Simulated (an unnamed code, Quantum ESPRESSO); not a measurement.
Entries from a set of simulations; values are calculated unless marked as measured.

Mode couplings of MnPd (Pm-3m) in a second program. It takes space group Pm-3m (No. 221, cubic). The conventional cell has a = 3.070 Å, b = 3.070 Å, c = 3.070 Å, α = 90.00°, β = 90.00°, γ = 90.00°. Mn has 8 Pd at 2.66 Å nearest. Nearest to Pd lie 8 Mn at 2.66 Å. Farther neighbours are not listed. The calculation used DFT PBEsol, scalar-relativistic, plane waves, PAW (and 1 further level or step) in the unnamed code and Quantum ESPRESSO 7.5, with cutoff 420 eV, 6×6×6 k-mesh, Fermi-Dirac occupations, smearing width 0.1 eV, collinear spin, 8×8×8 scattering mesh, electron occupations off, 2×2×2 q-mesh, starting moments 4.27 0.42 μB in one of its runs. The run is PBEsol, q 2×2×2, k 6×6×6, scattering 8×8×8 (Fermi–Dirac smearing of 0.1 eV), the coupling constant λ is spin up: 0.234; spin down: 0.166 and the log mean phonon energy ħω_log is spin up: 14.3 meV; spin down: 15.0 meV. The states at the Fermi level are spin up: 0.511 states/eV/spin/cell; spin down: 0.557 states/eV/spin/cell. The resistivity at 300 K is 10.5 μΩ cm, the Drude plasma energy is spin up: 3.59 eV; spin down: 1.94 eV and the resistivity times mean free path is 17.9 × 10⁻¹⁶ Ω m². The Hall coefficient at 300 K is -0.23 × 10⁻¹¹ m³/C, the change between its two finest scattering meshes is λ 75 %, resistivity at 300 K 223 % and the time of that run is 40 s. The coupling λ by Gaussian sums at 0.2 eV, Quantum ESPRESSO, GBRV, cutoff 707 eV, q 2×2×2, k 6×6×6 is 0.421. The coupling λ by Gaussian sums at 0.2 eV, Quantum ESPRESSO, GBRV, cutoff 707 eV, q 2×2×2, k 10×10×10 is 0.264. On the last rung that gave a resistivity at the base settings (q 2×2×2, k 6×6×6, scattering 8×8×8), MnPd (Pm-3m) has λ = 0.20 and a phonon-limited resistivity of 10.5 μΩ cm at 300 K. Under gradient-corrected functionals ph.x can misplace modes where the density is low; no frozen-phonon run checks these frequencies. The run is spin-polarised, with a total moment of 4.35 μB a cell (absolute 4.41). The resistivity is not converged: the component that moves most changes by 223 % between the two finest meshes at 300 K. In the run quoted no mode is imaginary at the wavevectors of the 2×2×2 mesh; wavevectors off that mesh are interpolated. Only scattering by harmonic phonons counts; impurities, grain boundaries, magnons and spin disorder and thermal expansion are left out. The magnetic order is the one started from and need not be the ground state.

Measured cost of this study's runs, whether or not they are used above (PBEsol, spin-polarised, MnPd, 2 atoms), on shared hosts:

| program | run | k-mesh | cutoff | q-mesh | dense mesh | hardware | wall time |
| --- | --- | --- | --- | --- | --- | --- | --- |
| unnamed code | SCF | 6×6×6 | 420 eV | – | – | 4 threads of Arm Neoverse V2 | 0.93 s |
| unnamed code | cell relaxation | 10×10×10 | 420 eV | – | – | 4 threads of Arm Neoverse V2 | 7.2 s |
| unnamed code | DFPT phonons and electron-phonon coupling | 6×6×6 | 420 eV | 2×2×2 | 8×8×8 | 4 threads of Arm Neoverse V2 | 40 s |

Each time is that of one step. Some steps read the files of earlier runs, which need not all be listed here.

[Hosts, paths, dates, database ids (printed as entryN), source tags and the programs' standing remarks are cut or masked in the printed files.]
